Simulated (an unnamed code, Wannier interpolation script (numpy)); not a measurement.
# ZrRh: Hall response under strain, part 2 of 2

Aim: follow the Hall conductivities of ZrRh as the cell is strained.

unnamed code; PBEsol, plane waves, spinors with spin–orbit coupling; Wannier interpolation.

So far. Step 7 (Berry-phase sums): The model follows the run's bands within 1.5 eV of the Fermi energy to 12 meV r.m.s. and 61 meV at worst, inside the 50 and 400 meV that were set as limits. Step 7 (Berry-phase sums): On the meshes from coarse to fine the spin Hall component z:xy at 100 K reads 250, 211 and 266 (hbar/e) S/cm. The last step changes it by about 21 %, so the sum is not converged.

## Step 8: Self-consistent run, the unnamed code

Level of this step: PBEsol plane-wave DFT on spinors with spin-orbit coupling, PAW potentials (unnamed code).

The cell is changed (volume strain -0.030, counted from the unstrained cell), and the chain is run anew.

The cell differs from the one that the last finished run ended in (a 3.124 → 3.213 Å, b 3.124 → 3.213 Å, c 3.619 → 3.317 Å).

Contents of input.yaml:

```yaml
crystal:
  lattice:
    - [3.21344952, 0.0, 0.0]
    - [0.0, 3.21344952, 0.0]
    - [0.0, 0.0, 3.31741021]
  atoms:
    - { symbol: Zr, position: [0.0, 0.0, 0.5] }
    - { symbol: Rh, position: [0.5, 0.5, 0.0] }
kpoints:
  mp_grid: { grid: [7, 7, 6] }
  band_path:
    path:
      - [0.0, 0.0, 0.0]
      - [0.0, 0.5, 0.0]
      - [0.5, 0.5, 0.0]
      - [0.0, 0.0, 0.0]
      - [0.0, 0.0, 0.5]
      - [0.0, 0.5, 0.5]
    npoints: 15
scf:
  occupations: { method: fermi_dirac, width: 0.05 }
  n_extra_bands: 25
  max_iter: 120
hamiltonian:
  xc: pbesol
magnetization:
  noncollinear: true
  spin_orbit: true
output:
  write_bands: true
  eigenvalues: true
checkpoint:
  write: ck
```

On the command line:

```bash
$ dft run input.yaml --threads 4 --pin off --max-ram 9216MiB --backend cpu --events-out ev --progress --plain --runs-dir out
```

Numbers of over 12 decimals in the logs are rounded to 6 here.

Log:

```text
[...]
Crystal: 2 atoms, lattice volume = 34.256 Å³
Basis set: ecut = 420 eV, 699 PW (Γ)
Bands: 54, of which v1, the nominal top of the filled ones, is band 29 counted from 1 (28 counted from 0)
Symmetry: 16 space group operations + 16 with time reversal
[...]
k-points: 40 of 294
Projection manifold: j_resolved (fully-relativistic pseudo-atomic orbitals)
[...]
k-point 0: bands = [... 25 lower, 16.3642, 16.6086, 16.6086, 19.7992, 19.7992, 20.1446, 20.1446, 23.1781, ... 21 higher]
  k-point 1: bands = [... 25 lower, 16.3795, 16.6968, 16.6968, 19.2926, 19.2926, 20.2180, 20.2180, 21.9112, ... 21 higher]
  k-point 2: bands = [... 25 lower, 16.4278, 16.9207, 16.9207, 18.1735, 18.1735, 19.7407, 19.7407, 20.3937, ... 21 higher]
  k-point 39: bands = [... 25 lower, 16.5123, 16.7553, 16.7553, 17.8658, 17.8658, 18.2463, 18.2463, 23.4489, ... 21 higher]
[key lines of the parts left out:]
SCF converged after 10 iterations
Magnetization: |M| = 0.0000 μB,  M = (+0.0000, +0.0000, +0.0000) μB
Free energy (F): -10471.494665 eV
Fermi energy:    18.929422 eV
```

Wall time 5.8 s (4 threads of Intel Xeon Platinum 8488C (Sapphire Rapids), shared host); peak memory 0.58 GiB.

Numbers from this step:

| Quantity | Value |
| --- | --- |
| Fermi energy | 18.93 eV |

The run, held to time reversal, converged; its Fermi energy lies at 18.93 eV on this program's zero.

## Step 9: The Wannier set

The Wannier step is made anew for this run.

Trial orbitals: Zr 5s, Zr 5p, Zr 4d, Rh 5s, Rh 5p and Rh 4d (36 spinor functions). The windows are counted from the Fermi energy of the run before: outer to 37.4 eV above it, frozen to 3.0 eV.

input.yaml, the sections that differ from step 8:

```yaml
kpoints:
  mp_grid: { grid: [7, 7, 6] }
checkpoint:
  read: ck
output:
  wannier:
    kmesh: [4, 4, 4]
    projections:
      - { species: Zr, l: s, shell: 5 }
      - { species: Zr, l: p, shell: 5 }
      - { species: Zr, l: d, shell: 4 }
      - { species: Rh, l: s, shell: 5 }
      - { species: Rh, l: p, shell: 5 }
      - { species: Rh, l: d, shell: 4 }
    seedname: w
    disentanglement: { window: [11.6, 56.37], frozen_window: [11.6, 21.93] }
# crystal, scf, hamiltonian, magnetization: as in step 8
```

Log:

```text
[...]
Crystal: 2 atoms, lattice volume = 34.256 Å³
Basis set: ecut = 420 eV, 699 PW (Γ)
Bands: 54, of which v1, the nominal top of the filled ones, is band 29 counted from 1 (28 counted from 0)
Symmetry: 16 space group operations + 16 with time reversal
[...]
k-points: 40 of 294
Projection manifold: j_resolved (fully-relativistic pseudo-atomic orbitals)
[...]
k-point 0: bands = [... 25 lower, 16.3642, 16.6086, 16.6086, 19.7992, 19.7992, 20.1446, 20.1446, 23.1781, ... 21 higher]
  k-point 1: bands = [... 25 lower, 16.3795, 16.6968, 16.6968, 19.2926, 19.2926, 20.2180, 20.2180, 21.9112, ... 21 higher]
  k-point 2: bands = [... 25 lower, 16.4278, 16.9207, 16.9207, 18.1735, 18.1735, 19.7407, 19.7407, 20.3937, ... 21 higher]
  k-point 39: bands = [... 25 lower, 16.5123, 16.7553, 16.7553, 17.8658, 17.8658, 18.2463, 18.2463, 23.4489, ... 21 higher]
[key lines of the parts left out:]
SCF converged after 3 iterations
Magnetization: |M| = 0.0000 μB,  M = (+0.0000, +0.0000, +0.0000) μB
Free energy (F): -10471.494665 eV
Fermi energy:    18.929423 eV
```

It took 16 s on 4 threads; peak memory 0.78 GiB; 54 s of CPU time.

The run warns that some states missed the solver's threshold; the test on the path below shows whether that reached the model.

The run wrote the overlaps, projections and energies for the next step.

## Step 10: Berry-phase sums

The script again builds its own model from the overlaps and sums it.

Contents of berry.in:

```
seed = w
model = projections
fermi_energy = 18.92942
temperature = 100
threads = 4
electrons = 13
meshes = 20 20 20  44 44 44  64 64 64
reduce_mesh = true
outer_window = 11.6 56.32
frozen_window = 11.6 21.93
subspace_iterations = 15
spread_steps = 150
start = atomic
l_leaves_out = 2 5  # p shells of the metals
broadening = 0.05
bands_file = bands.tsv
path = 0 0 0  0 0.5 0  0.5 0.5 0  0 0 0  0 0 0.5  0 0.5 0.5
check_window = 1.5
```

On the command line:

```bash
$ python berry.py berry.in
```

Log:

```text
Wannier interpolation of Berry-phase quantities

 bands 90, functions 36, k-points 64 (4 4 4), neighbours 6
 states in the outer window: 62 to 72; frozen: 16 to 22
 subspace: Omega_I = 33.1008 A^2 after 15 iterations; least singular value of the projections 3.98e-02; spread descent 129 steps; share on the trial orbitals 0.9865
 total spread 39.6754 A^2
   n      centre (A)                     spread (A^2)
   1    0.0000    0.8778    1.6587     1.2968
   2    0.8776    0.0000    1.6588     1.2968
   3    0.0000    0.0000    0.7484     1.2910
   4    0.0000    0.0000    2.5692     1.2909
   5    0.8778    0.0001    1.6587     1.2968
   6   -0.8776    0.0001    1.6587     1.2971
[...]
sums are averaged over 32 operations of the point group (16 with time reversal)
 Fermi level of the model for 13 electrons at 100 K: 18.8411 eV (-88 meV from the typed one)

 bands on the path within 1.5 eV of the Fermi level: miss against the run's own, r.m.s. 51.8 meV, largest 240 meV (872 levels)
 model ready after 24 s

 anomalous Hall conductivity at the Fermi level (S/cm)
   mesh            T = 0: yz          zx          xy    |  T: yz          zx          xy       seconds   points summed
   20   20   20          0.0         0.0         0.0  |         0.0         0.0         0.0      10.2      8000
   44   44   44          0.0         0.0         0.0  |         0.0         0.0         0.0       8.2      8064
   64   64   64          0.0         0.0         0.0  |         0.0         0.0         0.0      34.4     25920
 mesh 20 20 20: spin Hall z:xy x:yz y:zx     565.8     354.3     374.7; orbital    2101.0    1852.1    1674.4; Nernst   0.000   0.000   0.000
 mesh 44 44 44: spin Hall z:xy x:yz y:zx     594.6     358.9     382.2; orbital    2084.1    1836.9    1676.1; Nernst   0.000   0.000   0.000
 mesh 64 64 64: spin Hall z:xy x:yz y:zx     640.2     372.4     403.9; orbital    2070.6    1831.6    1686.7; Nernst   0.000   0.000   0.000
 largest part removed by the averaging on the shifted mesh 20 20 20 (noise of model and mesh): ahc 5, shc 15, ohc 29

 at the Fermi level, T = 100 K: states below 12.999, density of states 1.897 /eV a cell
[...]
plasma energies xx yy zz (eV):    6.388    6.388    6.849
[...]
spin Hall conductivity ((hbar/e) S/cm); rows current, columns field
   x         0.0        0.0        0.0
             0.0        0.0      372.4
             0.0     -403.9        0.0
   y         0.0        0.0     -372.4
             0.0        0.0        0.0
           403.9        0.0        0.0
   z         0.0      640.2        0.0
          -640.2        0.0        0.0
             0.0        0.0        0.0
 orbital (atom-centred) Hall conductivity ((hbar/e) S/cm); rows current, columns field
   x         0.0        0.0        0.0
             0.0        0.0     1831.6
             0.0    -1686.7        0.0
   y         0.0        0.0    -1831.6
             0.0        0.0        0.0
          1686.7        0.0        0.0
   z         0.0     2070.6        0.0
         -2070.6        0.0        0.0
             0.0        0.0        0.0
[...]
done after 77 s
```

Wall time 78 s (4 threads); peak memory 0.46 GiB; 4 min of CPU time.

The model misses the run's bands near the Fermi energy by more than 50 meV r.m.s. or 400 meV, so its sums are not taken as properties.

Numbers from this step:

| Quantity | Value |
| --- | --- |
| least singular value of the projections | 0.03975 |
| miss along the path near the Fermi energy, r.m.s. | 0.05178 eV |
| miss along the path near the Fermi energy, largest | 0.2396 eV |

## Step 11: The runs together

```
                run  spin Hall conductivity ((hbar/e) S/cm)  miss along the path near the Fermi energy, r.m.s. (eV)  core-minutes
         unstrained                                     510                                                  0.0256           6.0
axial strain +0.080                                     266                                                  0.0125           7.5
```

The runs together, line z:xy. The spin Hall conductivity, z:xy by shift of the Fermi energy, zero at the neutral filling; values in (hbar/e) S/cm:

```
shift of the Fermi energy (eV)  unstrained  axial strain +0.080
                         -1.50         102                 99.8
                         -1.40        96.4                 41.9
                         -1.30        92.9                 86.4
                         -1.20        99.9                 77.1
                         -1.10         138                   80
                         -1.00         148                  140
                         -0.90         165                  129
                         -0.80         148                  115
                         -0.65         190                  123
                         -0.55         290                  125
                         -0.45         743                  136
                         -0.35        1244                  148
                         -0.25         570                  184
                         -0.15         529                  271
                         -0.05         566                  496
                          0.00         510                  266
                          0.05         484                  198
                          0.15         390                  180
                          0.25         375                  318
                          0.35         352                  711
                          0.45         296                  685
                          0.55         232                  550
                          0.65        88.9                  337
                          0.80        -337                  164
                          0.90        63.7                  112
                          1.00         433                  162
                          1.10         281                  119
                          1.20         476                 -3.7
                          1.30        -195                   63
                          1.40        -282                  108
                          1.50        -202                -55.4
```

The three components z:xy, x:yz and y:zx, in (ħ/e) S/cm:

```
                run  z:xy  x:yz  y:zx
         unstrained   510   282   315
axial strain +0.080   266    93   148
```

## Step 12: Results

| Property | Result |
| --- | --- |
| spin Hall conductivity z:xy, unstrained | 510 (hbar/e) S/cm |
| spin Hall conductivity z:xy, axial strain +0.080 | 266 (hbar/e) S/cm, in doubt |

In words: The component that moves most, z:xy, spans 266 to 510 (ħ/e) S/cm over the 2 runs whose values stand. Atoms moved with the cell and were not relaxed. In doubt for axial strain +0.080: the spin Hall value (not converged in the mesh). Axial strain changes the main axis by the stated share at fixed volume. Only the intrinsic part is computed; wherever there are carriers, scattering adds side-jump and skew parts of either sign. The cell comes from a database of computed structures and need not be a phase that has been made.

[Logs and program files are shortened in this print: banners, set-up blocks, solver, clock and traceback lines can be left out without a mark of their own.]

[Logs are printed without paths, hosts, clocks, repeated set-up lines and the standing remarks that a program may print on its own settings, such as how far it seeks lower states.]

[Hosts, paths, dates, database ids (printed as entryN), source tags and the programs' standing remarks are cut or masked in the printed files.]

[Where a cell is said to come from a database of computed structures, the database is the Materials Project.]

[Lattice constants of own cells that a recipe calls measured were typed without a cited source.]
